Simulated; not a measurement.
## YOF (R-3m):Y_i (8-fold void), thermodynamic levels from a 36-atom cell

Aim: at which Fermi levels does Y_i (8-fold void) in YOF (R-3m) change its charge? The model is a cell of 36 host atoms with 1 Y put in.

Main program and level: unnamed code; place-levels on PBEsol runs: charge-transition levels and formation energies with image-charge correction and potential alignment at the atomic sites.

**1. Starting point**

The cell holds 37 atoms: 13 Y, 12 O and 12 F. Cell: a = 7.548 Å, b = 11.323 Å, c = 6.641 Å, α = 73.5°, β = 73.5°, γ = 60.0°. It derives from YOF (space group R-3m). Nearest the centre at fractional (0.000, 0.667, 0.000): Y37 at 0.00 Å, O15 at 2.34 Å, O34 at 2.34 Å, O10 at 2.34 Å, O33 at 2.34 Å, O28 at 2.34 Å, O9 at 2.34 Å, F18 at 2.45 Å.

Structure file:

```xyz
37
Lattice="-3.7742 6.5371 0.0000 -11.3226 0.0000 0.0000 -1.8871 1.0895 6.2730" Properties=species:S:1:pos:R:3 pbc="T T T"
Y    -1.8871    1.0895    1.4039
Y    -5.6613    3.2685    4.8691
O    -3.7742    2.1790    5.4236
O    -3.7742    2.1790    0.8494
F    -5.6613    3.2685    2.4492
F    -1.8871    1.0895    3.8238
Y    -5.6613    1.0895    1.4039
Y    -9.4355    3.2685    4.8691
O    -7.5484    2.1790    5.4236
O    -7.5484    2.1790    0.8494
F    -9.4355    3.2685    2.4492
F    -5.6613    1.0895    3.8238
Y    -9.4355    1.0895    1.4039
Y   -13.2096    3.2685    4.8691
O   -11.3226    2.1790    5.4236
O   -11.3226    2.1790    0.8494
F   -13.2096    3.2685    2.4492
F    -9.4355    1.0895    3.8238
Y    -3.7742    4.3581    1.4039
Y    -7.5484    6.5371    4.8691
O    -5.6613    5.4476    5.4236
O    -5.6613    5.4476    0.8494
F    -7.5484    6.5371    2.4492
F    -3.7742    4.3581    3.8238
Y    -7.5484    4.3581    1.4039
Y   -11.3226    6.5371    4.8691
O    -9.4355    5.4476    5.4236
O    -9.4355    5.4476    0.8494
F   -11.3226    6.5371    2.4492
F    -7.5484    4.3581    3.8238
Y   -11.3226    4.3581    1.4039
Y   -15.0967    6.5371    4.8691
O   -13.2096    5.4476    5.4236
O   -13.2096    5.4476    0.8494
F   -15.0967    6.5371    2.4492
F   -11.3226    4.3581    3.8238
Y    -7.5484    0.0000    0.0000
```

Known beforehand: the electronic dielectric constant, (3.57, 3.57, 3.31), and the static one, (13.25, 13.25, 12.58), computed on the host (DFPT, PBEsol).

The cell's shortest repeat is 6.6 Å.

**2. What was run first**

A transition level is the Fermi level at which two charge states cost the same, so each charge needs its own total energy, at its own relaxed structure.

Random displacements of about 0.03 Å break the site symmetry at the start, so that the relaxation can reach a distorted minimum if there is one. Forces are taken at one point at (¼, ¼, ¼). The cell holds 1 electron fewer than the neutral one, with a uniform background that keeps it neutral on the whole.

One of the inputs; charge, spin and start change from state to state.

The input, qp1.relax_smeared/input.yaml:

```yaml
crystal:
  lattice:
    - [-3.7741852, 6.53708052, 0.0]
    - [-11.32255559, 0.0, 0.0]
    - [-1.8870926, 1.08951342, 6.27299346]
  atoms:
    - { symbol: "Y", position: [0.12936744, 0.08624496, 0.22379538] }
    - { symbol: "Y", position: [0.37063256, 0.24708838, 0.77620462] }
    - { symbol: O, position: [0.1892345, 0.12615633, 0.86459301] }
    - { symbol: O, position: [0.3107655, 0.207177, 0.13540699] }
    - { symbol: F, position: [0.43492758, 0.28995172, 0.3904345] }
    - { symbol: F, position: [0.06507242, 0.04338161, 0.6095655] }
    - { symbol: "Y", position: [0.12936744, 0.41957829, 0.22379538] }
    - { symbol: "Y", position: [0.37063256, 0.58042171, 0.77620462] }
    - { symbol: O, position: [0.1892345, 0.45948967, 0.86459301] }
    - { symbol: O, position: [0.3107655, 0.54051033, 0.13540699] }
    - { symbol: F, position: [0.43492758, 0.62328506, 0.3904345] }
    - { symbol: F, position: [0.06507242, 0.37671494, 0.6095655] }
    - { symbol: "Y", position: [0.12936744, 0.75291162, 0.22379538] }
    - { symbol: "Y", position: [0.37063256, 0.91375504, 0.77620462] }
    - { symbol: O, position: [0.1892345, 0.792823, 0.86459301] }
    - { symbol: O, position: [0.3107655, 0.87384367, 0.13540699] }
    - { symbol: F, position: [0.43492758, 0.95661839, 0.3904345] }
    - { symbol: F, position: [0.06507242, 0.71004828, 0.6095655] }
    - { symbol: "Y", position: [0.62936744, 0.08624496, 0.22379538] }
    - { symbol: "Y", position: [0.87063256, 0.24708838, 0.77620462] }
    - { symbol: O, position: [0.6892345, 0.12615633, 0.86459301] }
    - { symbol: O, position: [0.8107655, 0.207177, 0.13540699] }
    - { symbol: F, position: [0.93492758, 0.28995172, 0.3904345] }
    - { symbol: F, position: [0.56507242, 0.04338161, 0.6095655] }
    - { symbol: "Y", position: [0.62936744, 0.41957829, 0.22379538] }
    - { symbol: "Y", position: [0.87063256, 0.58042171, 0.77620462] }
    - { symbol: O, position: [0.6892345, 0.45948967, 0.86459301] }
    - { symbol: O, position: [0.8107655, 0.54051033, 0.13540699] }
    - { symbol: F, position: [0.93492758, 0.62328506, 0.3904345] }
    - { symbol: F, position: [0.56507242, 0.37671494, 0.6095655] }
    - { symbol: "Y", position: [0.62936744, 0.75291162, 0.22379538] }
    - { symbol: "Y", position: [0.87063256, 0.91375504, 0.77620462] }
    - { symbol: O, position: [0.6892345, 0.792823, 0.86459301] }
    - { symbol: O, position: [0.8107655, 0.87384367, 0.13540699] }
    - { symbol: F, position: [0.93492758, 0.95661839, 0.3904345] }
    - { symbol: F, position: [0.56507242, 0.71004828, 0.6095655] }
    - { symbol: "Y", position: [0.0, 0.666667, 0.0] }
  host:
    repeats: [2, 3, 1]
    atoms:
      - { symbol: "Y", position: [0.25873487, 0.25873487, 0.22379538] }
      - { symbol: "Y", position: [0.74126513, 0.74126513, 0.77620462] }
      - { symbol: O, position: [0.378469, 0.378469, 0.86459301] }
      - { symbol: O, position: [0.621531, 0.621531, 0.13540699] }
      - { symbol: F, position: [0.86985517, 0.86985517, 0.3904345] }
      - { symbol: F, position: [0.13014483, 0.13014483, 0.6095655] }
total_charge: 1
basis:
  ecutwfc: 420
  xc_grid: 2
hamiltonian:
  xc: pbesol
kpoints:
  mp_grid: { grid: [1, 1, 1], shift: [0.25, 0.25, 0.25] }
scf:
  occupations: { method: fermi_dirac, width: 0.01 }
  max_iter: 80
output:
  forces: true
  charged_corrections:
    epsilon: [3.57, 3.57, 3.31]
    static_epsilon: [13.25, 13.25, 12.58]
    defect_position: [0.0, 0.666667, 0.0]
relax:
  f_tol: 0.02
  max_steps: 80
  random_displacement: { amplitude: 0.03, seed: 7188 }
checkpoint:
  write: "../qp1.relax_smeared.run"
  compress: false
  write_wavefunctions: true
  write_every: 100000
```

On the command line:

```sh
$ dft run input.yaml --threads 2 --pin off --max-ram 3768MiB --backend cpu --events-out ev --progress --plain --runs-dir out
```

The run of this state that the levels use, under PBEsol:

The input, qp1.point/input.yaml:

```yaml
crystal:
  checkpoint: "../qp1.relax_smeared.run"
  host: checkpoint
total_charge: 1
basis:
  ecutwfc: 420
  xc_grid: 2
hamiltonian:
  xc: pbesol
kpoints:
  mp_grid: { grid: [1, 1, 1], shift: [0.25, 0.25, 0.25] }
scf:
  occupations: { method: fermi_dirac, width: 0.01 }
  max_iter: 80
output:
  forces: true
  eigenvalues: true
  charged_corrections:
    epsilon: [3.57, 3.57, 3.31]
    static_epsilon: [13.25, 13.25, 12.58]
    defect_position: [0.0, 0.666667, 0.0]
  eigenstates: { localisation: true }
  populations: true
  band_densities: [{ bands: [v1, v1] }, { bands: [c1, c1] }]
  write_density: true
  write_potential: true
  volumetric_format: npy
checkpoint:
  read: "../qp1.relax_smeared.run"
  write: "../qp1.point.run"
  compress: false
  write_wavefunctions: false
  write_every: 100000
```

Relaxations under PBEsol at one point at (¼, ¼, ¼); times on 2 threads of Arm Neoverse V2, shared host:

```
charge  moment (μB)  occupations        outcome  steps  largest displacement against the far atoms (Å)     time
     0            1        fixed      converged      7                                            0.21  2.9 min
    +1            0        fixed  not converged      -                                               -     37 s
    +1            0  fermi-dirac      converged      5                                            0.24     80 s
    +2            1        fixed      converged      7                                            0.30  2.1 min
    +3            0        fixed      converged      6                                            0.31     48 s
```

Single points under PBEsol at one point at (¼, ¼, ¼); times on 2 threads of Arm Neoverse V2, shared host:

| charge | moment (μB) | occupations | outcome | time |
| --- | --- | --- | --- | --- |
| 0 | 1 | fermi-dirac | converged | 34 s |
| +1 | 0 | fermi-dirac | converged | 10 s |
| +2 | 1 | fermi-dirac | converged | 27 s |
| +3 | 0 | fermi-dirac | converged | 11 s |

Distances (Å) from Y37 to the nearest atoms after relaxation with PBEsol:

| charge | moment (μB) | 1. | 2. | 3. | 4. | 5. | 6. |
| --- | --- | --- | --- | --- | --- | --- | --- |
| 0 | 1 | O 2.32 | O 2.32 | O 2.33 | O 2.33 | O 2.33 | O 2.33 |
| +1 | 0 | O 2.31 | O 2.31 | O 2.32 | O 2.32 | O 2.32 | O 2.32 |
| +2 | 1 | O 2.29 | O 2.29 | O 2.30 | O 2.30 | O 2.31 | O 2.31 |
| +3 | 0 | O 2.25 | O 2.25 | O 2.27 | O 2.27 | O 2.28 | O 2.28 |

**3. Placing the levels, PBEsol**

A charged cell interacts with its images and the background, and its potential has another zero than the host's. place-levels removes the first by a point-charge model, screened by the static dielectric constant since the ions have relaxed around the charge, and the second by comparing potentials at atoms far from the defect.

The host is a run of the defect-free crystal in the same cutoffs, grids and k-points, so that basis and sampling errors cancel in part in the differences. The host is run in a cell of 18 atoms on a matching mesh. Its band edges are searched through the zone by a band path, so the gap is smaller than, or equal to, that on the mesh. Chemical potentials are energies per atom of Y (hcp), run with the same functional and cutoff.

The input, levels.point.yaml:

```yaml
host:
  run: host.point.run
states: [q0_M1.point.run, qp1.point.run, qp2_M1.point.run, qp3.point.run]
geometry_from:
  q0_M1.point.run: q0_M1.relax.run
  qp1.point.run: qp1.relax_smeared.run
  qp2_M1.point.run: qp2_M1.relax.run
  qp3.point.run: qp3.relax.run
  host.point.run: host.relax.run
chemical_potentials:
  "Y":
    energy: -3795.069672
    dataset: <sha256 of the dataset>
```

On the command line:

```sh
$ dft place-levels levels.point.yaml -- --threads 2 --pin off --max-ram 3768MiB
```

Numbers of over 12 decimals in the logs are rounded to 6 here.

The log of the run:

```text
[... repeated set-up lines and file paths are left out, and long positions are rounded to six places ...]
(+3/+2) 2.980 eV above the valence edge, 1.975 eV under the conduction edge
(+2/+1) 3.654 eV above the valence edge, 1.300 eV under the conduction edge
(+1/0) 3.979 eV above the valence edge, 0.975 eV under the conduction edge
formation energy of charge +3: -5.021 eV with the Fermi level at the valence edge
formation energy of charge +2: -2.041 eV with the Fermi level at the valence edge
formation energy of charge +1: +1.613 eV with the Fermi level at the valence edge
formation energy of charge 0: +5.592 eV with the Fermi level at the valence edge
  edges by pbesol, gap 4.955 eV; the host is sampled to repeats of 8.52 Å
  the defect's cells are sampled to repeats of 8.52 Å, like sampling
  charge +3: -65778.9873 eV with its correction of +3.446 eV, at epsilon [13.25, 13.25, 12.58], aligned at sites: +0.5620 eV, mean over 22 atomic sites at or beyond 3.32 Å from the defect at [0.0000, 0.6667, 0.0000], with +0.105098 for the charge's moments [...]
  charge +2: -65767.6846 eV with its correction of +2.013 eV, at epsilon [13.25, 13.25, 12.58], aligned at sites: +0.6156 eV, mean over 22 atomic sites at or beyond 3.32 Å from the defect at [0.0000, 0.6667, 0.0000], with +0.101911 for the charge's moments [...]
  charge +1: -65755.7074 eV with its correction of +0.824 eV, at epsilon [13.25, 13.25, 12.58], aligned at sites: +0.6282 eV, mean over 22 atomic sites at or beyond 3.32 Å from the defect at [0.0000, 0.6667, 0.0000], with +0.049806 for the charge's moments [...]
  states[1] (qp1.point.run): levels filled in part (TS 0.027 eV): its energy is of no whole electron's
  charge 0: +0.000 eV for its dipole among its images, +0.000 omitted
  of states[3] (qp3.point.run): how wide its charge is, is not read beside other atoms or cores, and a band state would take no correction. [...]
  of states[2] (qp2_M1.point.run): how wide its charge is, is not read beside other atoms or cores, and a band state would take no correction. [...]
  of states[1] (qp1.point.run): how wide its charge is, is not read beside other atoms or cores, and a band state would take no correction. [...]
  of states[0] (q0_M1.point.run): its alignment with the host at atomic sites is doubtful: the mean over the far sites moves by -0.2866 eV from their farther parts to their nearer, more than 0.05 eV. [...]
```

Elapsed: 0.18 s, on 2 threads of Arm Neoverse V2, shared host.

Under PBEsol the gap is 4.95 eV, (+3/+2) 2.98, (+2/+1) 3.65, (+1/0) 3.98 eV.

Levels between the charges placed, in eV above the valence top:

```
        gap (eV)  (+3/+2)  (+2/+1)  (+1/0)
PBEsol      4.95     2.98     3.65    3.98
```

Corrections by state:

```csv
charge,moment (μB),image terms and alignment (eV),band filling (eV),ε used,"over the lowest of its charge, as the program ranks them, band filling apart (eV)"
+3,0.0,3.446,-,"principal values (12.58, 13.25, 13.25)",0.000
+2,1.0,2.013,-,"principal values (12.58, 13.25, 13.25)",0.000
+1,0.0,0.824,-,"principal values (12.58, 13.25, 13.25)",0.000
0,1.0,0.000,-,-,0.000
```

From the program's caveats on the states, each cut to its opening words:

- charge +3, +2 (1 μB), +1: how wide its charge is, is not read beside other atoms or cores, and a band state would take no correction
- charge +3: its alignment with the host at atomic sites is doubtful: the mean over the far sites moves by -0.3388 eV from their farther parts to their nearer, more than [...]
- charge +3: the far atoms show a dipole or second moment of the defect's charge, for which the correction takes or leaves out 0.315 eV: further moments aren't read, and [...]
- charge +3: its displacements don't fall off away from the defect: farther atoms stand 0.065 Å off the host's places
- charge +2 (1 μB): its alignment with the host at atomic sites is doubtful: the mean over the far sites moves by -0.2651 eV from their farther parts to their nearer, more than [...]
- charge +2 (1 μB): the far atoms show a dipole or second moment of the defect's charge, for which the correction takes or leaves out 0.204 eV: further moments aren't read, and [...]
- charge +2 (1 μB): its displacements don't fall off away from the defect: farther atoms stand 0.044 Å off the host's places
- charge +2 (1 μB): flagged: stability check not made
- charge +1: its alignment with the host at atomic sites is doubtful: the mean over the far sites moves by -0.2696 eV from their farther parts to their nearer, more than [...]
- charge +1: its displacements don't fall off away from the defect: farther atoms stand 0.049 Å off the host's places
- charge 0 (1 μB): its alignment with the host at atomic sites is doubtful: the mean over the far sites moves by -0.2866 eV from their farther parts to their nearer, more than [...]
- charge 0 (1 μB): its displacements don't fall off away from the defect: farther atoms stand 0.052 Å off the host's places

Chemical potentials of the elements' reference phases, run alike. Formation energies (elemental references), with the Fermi level at the valence top and at the conduction bottom (gap 4.95 eV):

| charge | at valence top (eV) | at conduction bottom (eV) | correction included (eV) |
| --- | --- | --- | --- |
| +3 | -5.02 | 9.84 | 3.45 |
| +2 | -2.04 | 7.87 | 2.01 |
| +1 | 1.61 | 6.57 | 0.82 |
| 0 | 5.59 | 5.59 | 0.00 |

```tsv
Fermi level (eV)	lowest formation energy (eV)
0.00	-5.02
0.45	-3.67
0.90	-2.32
1.35	-0.97
1.80	0.38
2.25	1.73
2.70	3.09
3.15	4.27
3.60	5.17
4.05	5.59
4.50	5.59
4.95	5.59
```

[end of part 1 of 2]

[Logs are printed without paths, hosts, clocks, repeated set-up lines and the standing remarks that a program may print on its own settings, such as how far it seeks lower states.]

[Hosts, paths, dates, database ids (printed as entryN), source tags and the programs' standing remarks are cut or masked in the printed files.]

[Where a table of states has a column of steps, it counts the stored structures, which are thinned; the runs took as many ionic steps or more.]

[A defect's name tells the site on which it was built; relaxed atoms can leave that site.]

[For some hosts the program warned that the k-mesh of the response run may be too coarse for force constants and the static dielectric constant; such warnings are not shown here.]
